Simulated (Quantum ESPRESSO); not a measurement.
# Grüneisen parameters and expansion of BeS (F-43m), part 2 of 8

Aim: how the vibrations of BeS shift with volume, and the expansion that follows.

What experiment has found for this phase:
- heat capacity C_P per formula unit 34.2 J/mol/K and bulk modulus 105 GPa near room temperature (given in “High-Throughput Prediction of Finite-Temperature Properties using the Quasi-Harmonic Approximation”, 2016, arXiv:1603.06924)

Quantum ESPRESSO 7.5; DFT LDA, scalar-relativistic, plane waves, GBRV ultrasoft pseudopotentials.

So far. Step 2 (Probe on a coarse mesh): The start is under -3.2 GPa at this level and looks like an insulator or semiconductor on this mesh.

The database entry behind the starting cell differs from later determinations by our own check (0.1 to 0.3 % short, probably kX units), so it need not match the best structure at ambient conditions.

## (3) Relaxation

Phonons are second derivatives about a minimum, so cell and atoms are relaxed first, inside the symmetry of the start.

Input file relax.in:

```
 &control
    calculation='vc-relax',
    prefix='x',
    outdir='./tmp',
    pseudo_dir='./pseudo',
    tprnfor=.true.,
    tstress=.true.,
    forc_conv_thr=2.0d-05,
    etot_conv_thr=1.0d-07,
    nstep=40,
 /
 &system
    ibrav=0,
    nat=2,
    ntyp=2,
    ecutwfc=45.0,
    ecutrho=270.0,
    occupations='fixed',
    nbnd=7,
 /
 &electrons
    conv_thr=1.0d-11,
    mixing_beta=0.7,
    electron_maxstep=100,
 /
 &ions
 /
 &cell
    press_conv_thr=0.1,
 /
ATOMIC_SPECIES
 Be      9.0122  Be.upf
 S      32.0600  S.upf
CELL_PARAMETERS angstrom
     0.000000000    2.425000000    2.425000000
     2.425000000    0.000000000    2.425000000
     2.425000000    2.425000000    0.000000000
ATOMIC_POSITIONS crystal
 Be     0.000000000   0.000000000   0.000000000
 S      0.250000000   0.250000000   0.250000000
K_POINTS automatic
 8 8 8 0 0 0
```

Command:

```sh
$ OMP_NUM_THREADS=1 mpirun -n 8 pw.x -nk 8 -in relax.in > relax.out
```

Output:

```text
[banner, memory and clock lines left out]
Program PWSCF v.7.5

     Message from routine setup:
     using ibrav=0 with symmetry is DISCOURAGED, use correct ibrav instead

     G-vector sticks info

     bravais-lattice index     =            0
     lattice parameter (alat)  =       6.4808  a.u.
     unit-cell volume          =     192.4695 (a.u.)^3
     number of atoms/cell      =            2
     number of atomic types    =            2
     number of electrons       =        10.00
     number of Kohn-Sham states=            7
     kinetic-energy cutoff     =      45.0000  Ry
     charge density cutoff     =     270.0000  Ry
     scf convergence threshold =      1.0E-11
     mixing beta               =       0.7000
     number of iterations used =            8  plain     mixing
     energy convergence thresh.=      1.0E-07
     force convergence thresh. =      2.0E-05
     press convergence thresh. =      1.0E-01
     Exchange-correlation=  SLA  PZ   NOGX NOGC
                           (   1   1   0   0   0   0   0)
     nstep                     =           40

     celldm(1)=   6.480755  celldm(2)=   0.000000  celldm(3)=   0.000000
     celldm(4)=   0.000000  celldm(5)=   0.000000  celldm(6)=   0.000000

     crystal axes: (cart. coord. in units of alat)
               a(1) = (   0.000000   0.707107   0.707107 )
               a(2) = (   0.707107   0.000000   0.707107 )
               a(3) = (   0.707107   0.707107   0.000000 )

     reciprocal axes: (cart. coord. in units 2 pi/alat)
               b(1) = ( -0.707107  0.707107  0.707107 )
               b(2) = (  0.707107 -0.707107  0.707107 )
               b(3) = (  0.707107  0.707107 -0.707107 )

     PseudoPot. # 1 for Be read from file:
     ./pseudo/Be.upf
     Pseudo is Ultrasoft, Zval =  4.0
     Using radial grid of  769 points,  6 beta functions with:
                l(1) =   0
                l(2) =   0
                l(3) =   0
                l(4) =   1
                l(5) =   1
                l(6) =   2
     Q(r) pseudized with 10 coefficients,  rinner =    1.000   1.000   1.000
                                                       1.000   1.000

     PseudoPot. # 2 for S  read from file:
     ./pseudo/S.upf
     Pseudo is Ultrasoft + core correction, Zval =  6.0
     Using radial grid of  907 points,  6 beta functions with:
                l(1) =   0
                l(2) =   0
                l(3) =   1
                l(4) =   1
                l(5) =   2
                l(6) =   2
     Q(r) pseudized with  8 coefficients,  rinner =    1.300   1.300   1.300
                                                       1.300   1.300

     atomic species   valence    mass     pseudopotential
     Be                4.00     9.01220     Be( 1.00)
     S                 6.00    32.06000     S ( 1.00)

     24 Sym. Ops. (no inversion) found

   Cartesian axes

     site n.     atom                  positions (alat units)
         1        Be     tau(   1) = (   0.0000000   0.0000000   0.0000000  )
         2        S      tau(   2) = (   0.3535534   0.3535534   0.3535534  )

     number of k points=    29
                       cart. coord. in units 2pi/alat
        k(    1) = (   0.0000000   0.0000000   0.0000000), wk =   0.0039062
        k(    2) = (   0.0883883   0.0883883  -0.0883883), wk =   0.0312500
        k(    3) = (   0.1767767   0.1767767  -0.1767767), wk =   0.0312500
        k(    4) = (   0.2651650   0.2651650  -0.2651650), wk =   0.0312500
        k(    5) = (  -0.3535534  -0.3535534   0.3535534), wk =   0.0156250
        k(    6) = (   0.1767767   0.0000000   0.0000000), wk =   0.0234375
        k(    7) = (   0.2651650   0.0883883  -0.0883883), wk =   0.0937500
        k(    8) = (   0.3535534   0.1767767  -0.1767767), wk =   0.0937500
        k(    9) = (  -0.2651650  -0.4419417   0.4419417), wk =   0.0937500
        k(   10) = (  -0.1767767  -0.3535534   0.3535534), wk =   0.0937500
        k(   11) = (  -0.0883883  -0.2651650   0.2651650), wk =   0.0937500
        k(   12) = (   0.0000000  -0.1767767   0.1767767), wk =   0.0468750
        k(   13) = (   0.3535534   0.0000000   0.0000000), wk =   0.0234375
        k(   14) = (   0.4419417   0.0883883  -0.0883883), wk =   0.0937500
        k(   15) = (  -0.1767767  -0.5303301   0.5303301), wk =   0.0937500
        k(   16) = (  -0.0883883  -0.4419417   0.4419417), wk =   0.0937500
[...]
Dense  grid:    14331 G-vectors     FFT dimensions: (  36,  36,  36)

     Smooth grid:     7799 G-vectors     FFT dimensions: (  27,  27,  27)

     Initial potential from superposition of free atoms

     starting charge       9.9998, renormalised to      10.0000
     Starting wfcs are    9 randomized atomic wfcs

     per-process dynamical memory:    19.9 Mb

     Self-consistent Calculation

     iteration #  1     ecut=    45.00 Ry     beta= 0.70
     Davidson diagonalization with overlap
     ethr =  1.00E-02,  avg # of iterations =  4.1

     Threshold (ethr) on eigenvalues was too large:
     Diagonalizing with lowered threshold

     Davidson diagonalization with overlap
     ethr =  4.24E-04,  avg # of iterations =  2.7

     total energy              =     -52.24460746 Ry
     estimated scf accuracy    <       0.04394184 Ry

     iteration #  2     ecut=    45.00 Ry     beta= 0.70
     Davidson diagonalization with overlap
     ethr =  4.39E-04,  avg # of iterations =  2.0

     total energy              =     -52.24885051 Ry
     estimated scf accuracy    <       0.00204651 Ry

     iteration #  3     ecut=    45.00 Ry     beta= 0.70
     Davidson diagonalization with overlap
     ethr =  2.05E-05,  avg # of iterations =  5.4

     total energy              =     -52.24931438 Ry
     estimated scf accuracy    <       0.00005337 Ry

     iteration #  4     ecut=    45.00 Ry     beta= 0.70
     Davidson diagonalization with overlap
     ethr =  5.34E-07,  avg # of iterations =  5.3

     total energy              =     -52.24936836 Ry
     estimated scf accuracy    <       0.00000320 Ry

     iteration #  5     ecut=    45.00 Ry     beta= 0.70
     Davidson diagonalization with overlap
     ethr =  3.20E-08,  avg # of iterations =  4.6

     total energy              =     -52.24937098 Ry
     estimated scf accuracy    <       0.00000048 Ry

     iteration #  6     ecut=    45.00 Ry     beta= 0.70
     Davidson diagonalization with overlap
     ethr =  4.79E-09,  avg # of iterations =  2.4

     total energy              =     -52.24937117 Ry
     estimated scf accuracy    <       0.00000003 Ry

     iteration #  7     ecut=    45.00 Ry     beta= 0.70
[...]
Pseudo is Ultrasoft, Zval =  4.0
     Using radial grid of  769 points,  6 beta functions with:
                l(1) =   0
                l(2) =   0
                l(3) =   0
                l(4) =   1
                l(5) =   1
                l(6) =   2
     Q(r) pseudized with 10 coefficients,  rinner =    1.000   1.000   1.000
                                                       1.000   1.000

     PseudoPot. # 2 for S  read from file:
     ./pseudo/S.upf
     Pseudo is Ultrasoft + core correction, Zval =  6.0
     Using radial grid of  907 points,  6 beta functions with:
                l(1) =   0
                l(2) =   0
                l(3) =   1
                l(4) =   1
                l(5) =   2
                l(6) =   2
     Q(r) pseudized with  8 coefficients,  rinner =    1.300   1.300   1.300
                                                       1.300   1.300

     atomic species   valence    mass     pseudopotential
     Be                4.00     9.01220     Be( 1.00)
     S                 6.00    32.06000     S ( 1.00)

     24 Sym. Ops. (no inversion) found

   Cartesian axes

     site n.     atom                  positions (alat units)
         1        Be     tau(   1) = (   0.0000000  -0.0000000  -0.0000000  )
         2        S      tau(   2) = (   0.3496709   0.3496709   0.3496709  )

     number of k points=    29
                       cart. coord. in units 2pi/alat
[...]
k(   22) = (   0.3574790   0.1787395  -0.0000000), wk =   0.0937500
        k(   23) = (  -0.2681093  -0.4468488   0.6255883), wk =   0.1875000
        k(   24) = (  -0.1787395  -0.3574790   0.5362185), wk =   0.0937500
        k(   25) = (  -0.1787395  -0.5362185   0.7149580), wk =   0.0937500
        k(   26) = (  -0.0893698  -0.4468488   0.6255883), wk =   0.1875000
        k(   27) = (   0.0000000  -0.3574790   0.5362185), wk =   0.0937500
        k(   28) = (  -0.7149580   0.1787395   0.0000000), wk =   0.0468750
        k(   29) = (  -0.7149580   0.3574790  -0.0000000), wk =   0.0234375

     Dense  grid:    13851 G-vectors     FFT dimensions: (  36,  36,  36)

     Smooth grid:     7631 G-vectors     FFT dimensions: (  27,  27,  27)

     Initial potential from superposition of free atoms

     starting charge       9.9998, renormalised to      10.0000
     Starting wfcs are    9 randomized atomic wfcs

     per-process dynamical memory:    27.1 Mb

     Self-consistent Calculation

[...]
c_bands:  1 eigenvalues not converged
     c_bands:  1 eigenvalues not converged
[...]
total energy              =     -52.25005189 Ry
[...]
iteration #  7     ecut=    45.00 Ry     beta= 0.70
     Davidson diagonalization with overlap
     ethr =  1.79E-08,  avg # of iterations =  2.1

     total energy              =     -52.25005216 Ry
     estimated scf accuracy    <       0.00000003 Ry

     iteration #  8     ecut=    45.00 Ry     beta= 0.70
     Davidson diagonalization with overlap
     ethr =  2.92E-10,  avg # of iterations =  5.4

     total energy              =     -52.25005221 Ry
     estimated scf accuracy    <          2.8E-10 Ry

     iteration #  9     ecut=    45.00 Ry     beta= 0.70
     Davidson diagonalization with overlap
     ethr =  2.77E-12,  avg # of iterations =  7.6

     total energy              =     -52.25005221 Ry
     estimated scf accuracy    <          4.4E-09 Ry

     iteration # 10     ecut=    45.00 Ry     beta= 0.70
     Davidson diagonalization with overlap
     ethr =  2.77E-12,  avg # of iterations =  3.6

     total energy              =     -52.25005221 Ry
     estimated scf accuracy    <          4.3E-11 Ry

     iteration # 11     ecut=    45.00 Ry     beta= 0.70
     Davidson diagonalization with overlap
     ethr =  4.35E-13,  avg # of iterations =  2.6

     total energy              =     -52.25005221 Ry
     estimated scf accuracy    <          9.8E-12 Ry

     iteration # 12     ecut=    45.00 Ry     beta= 0.70
     Davidson diagonalization with overlap
     ethr =  1.00E-13,  avg # of iterations =  1.9

     total energy              =     -52.25005221 Ry
     estimated scf accuracy    <          1.2E-11 Ry

     iteration # 13     ecut=    45.00 Ry     beta= 0.70
     Davidson diagonalization with overlap
     ethr =  1.00E-13,  avg # of iterations =  2.2

     total energy              =     -52.25005221 Ry
     estimated scf accuracy    <          1.0E-13 Ry

     iteration # 14     ecut=    45.00 Ry     beta= 0.70
     Davidson diagonalization with overlap
     ethr =  1.00E-13,  avg # of iterations =  1.0

     End of self-consistent calculation

          k = 0.0000 0.0000 0.0000 (   941 PWs)   bands (ev):

[...]
k = 0.2681 0.2681-0.2681 (   941 PWs)   bands (ev):

[...]
k = 0.1787 0.0000-0.0000 (   937 PWs)   bands (ev):

[...]
k = 0.2681 0.0894-0.0894 (   945 PWs)   bands (ev):

[...]
k = 0.3575 0.1787-0.1787 (   956 PWs)   bands (ev):

[...]
k = 0.3575 0.0000-0.0000 (   950 PWs)   bands (ev):

[...]
k = 0.4468 0.0894-0.0894 (   953 PWs)   bands (ev):

[...]
k =-0.0894-0.4468 0.4468 (   953 PWs)   bands (ev):

[...]
k =-0.0000-0.3575 0.3575 (   959 PWs)   bands (ev):

[...]
k = 0.5362 0.0000-0.0000 (   954 PWs)   bands (ev):

[...]
k =-0.0894-0.6256 0.6256 (   959 PWs)   bands (ev):

[...]
k = 0.0000-0.5362 0.5362 (   955 PWs)   bands (ev):

[...]
k =-0.7150-0.0000 0.0000 (   950 PWs)   bands (ev):

[...]
k = 0.3575 0.1787-0.0000 (   947 PWs)   bands (ev):

   -91.4186  -7.0436   2.0465   3.4530   4.5367  11.0855  12.8971

          k =-0.2681-0.4468 0.6256 (   945 PWs)   bands (ev):

   -91.4186  -6.4564   0.8165   2.9091   4.0327  11.5571  12.4279

          k =-0.1787-0.3575 0.5362 (   948 PWs)   bands (ev):

   -91.4186  -6.1563   0.2227   2.8202   3.7693  11.6158  12.2495

          k =-0.1787-0.5362 0.7150 (   952 PWs)   bands (ev):

   -91.4186  -6.2466   1.1078   2.6878   3.1597  10.2554  11.8629

          k =-0.0894-0.4468 0.6256 (   949 PWs)   bands (ev):

   -91.4186  -5.9289   0.8691   1.8959   2.9627  10.8972  13.1845

          k = 0.0000-0.3575 0.5362 (   944 PWs)   bands (ev):

   -91.4186  -6.0328   0.9225   1.7459   3.3802  11.5061  13.1949

          k =-0.7150 0.1787 0.0000 (   960 PWs)   bands (ev):

   -91.4186  -5.8419   0.7674   2.4272   2.5049   9.8478  11.5395

          k =-0.7150 0.3575-0.0000 (   952 PWs)   bands (ev):

   -91.4186  -5.8091   1.3560   1.6144   2.1516  12.0453  13.5893

     highest occupied, lowest unoccupied level (ev):     5.7231    8.5469

!    total energy              =     -52.25005221 Ry
     estimated scf accuracy    <          3.2E-14 Ry

     The total energy is the sum of the following terms:
     one-electron contribution =     -16.21402760 Ry
     hartree contribution      =       7.83348952 Ry
     xc contribution           =     -13.32122240 Ry
     ewald contribution        =     -30.54829172 Ry

     convergence has been achieved in  14 iterations

     Forces acting on atoms (cartesian axes, Ry/au):

     atom    1 type  1   force =     0.00000000   -0.00000000   -0.00000000
     atom    2 type  2   force =    -0.00000000    0.00000000    0.00000000

     Total force =     0.000000     Total SCF correction =     0.000000

     Computing stress (Cartesian axis) and pressure

          total   stress  (Ry/bohr**3)                   (kbar)     P=       -0.11
  -0.00000073   0.00000000  -0.00000000           -0.11        0.00       -0.00
   0.00000000  -0.00000073  -0.00000000            0.00       -0.11       -0.00
  -0.00000000   0.00000000  -0.00000073           -0.00        0.00       -0.11

     XML data file, charge density, pseudopotentials, collected wavefunctions
```

Run time: 10 s. Hardware: 8 MPI ranks of Arm Neoverse N1, shared host; 80 s of CPU time.

Relaxation path:

| step | energy less that of the first step (eV) | largest force (eV/Å) | volume (Å³) |
| --- | --- | --- | --- |
| 1 | 0.0000 | 0.0000 | 28.52 |
| 2 | -0.0070 | 0.0000 | 28.06 |
| 3 | -0.0094 | 0.0000 | 27.57 |
| 4 | -0.0094 | 0.0000 | 27.59 |
| 5 | -0.0094 | 0.0000 | 27.59 |
| 6 | -0.0093 | 0.0000 | 27.59 |

| conventional cell, symmetrised | before | after | change |
| --- | --- | --- | --- |
| a (Å) | 4.850 | 4.797 | -1.1 % |
| b (Å) | 4.850 | 4.797 | -1.1 % |
| c (Å) | 4.850 | 4.797 | -1.1 % |
| volume (Å³/atom) | 14.26 | 13.80 | -3.3 % |

Final coordinates:

```cif
data_structure
_symmetry_space_group_name_H-M 'P 1'
_symmetry_Int_Tables_number 1
_cell_length_a 3.3918
_cell_length_b 3.3918
_cell_length_c 3.3918
_cell_angle_alpha 60.000
_cell_angle_beta 60.000
_cell_angle_gamma 60.000
_cell_volume 27.59
loop_
_atom_site_label
_atom_site_type_symbol
_atom_site_fract_x
_atom_site_fract_y
_atom_site_fract_z
_atom_site_occupancy
Be1 Be 0.00000 0.00000 0.00000 1
S2 S 0.25000 0.25000 0.25000 1
```

Numbers from this step:

```yaml
volume_per_atom: 13.80 Å³
pressure: -0.01100 GPa
gap_on_the_k_mesh: 2.824 eV
```

After the last step pw.x solved the final cell once more on a basis chosen for it, which moves the energy without moving the atoms.

[end of part 2 of 8]

[Logs are printed without paths, hosts, clocks, repeated set-up lines and the standing remarks that a program may print on its own settings, such as how far it seeks lower states.]

[Hosts, paths, dates, database ids (printed as entryN), source tags and the programs' standing remarks are cut or masked in the printed files.]

[A step with changed settings may run another functional than the one named; its input shows which.]

[Of the runs on displaced cells, only some may be shown.]
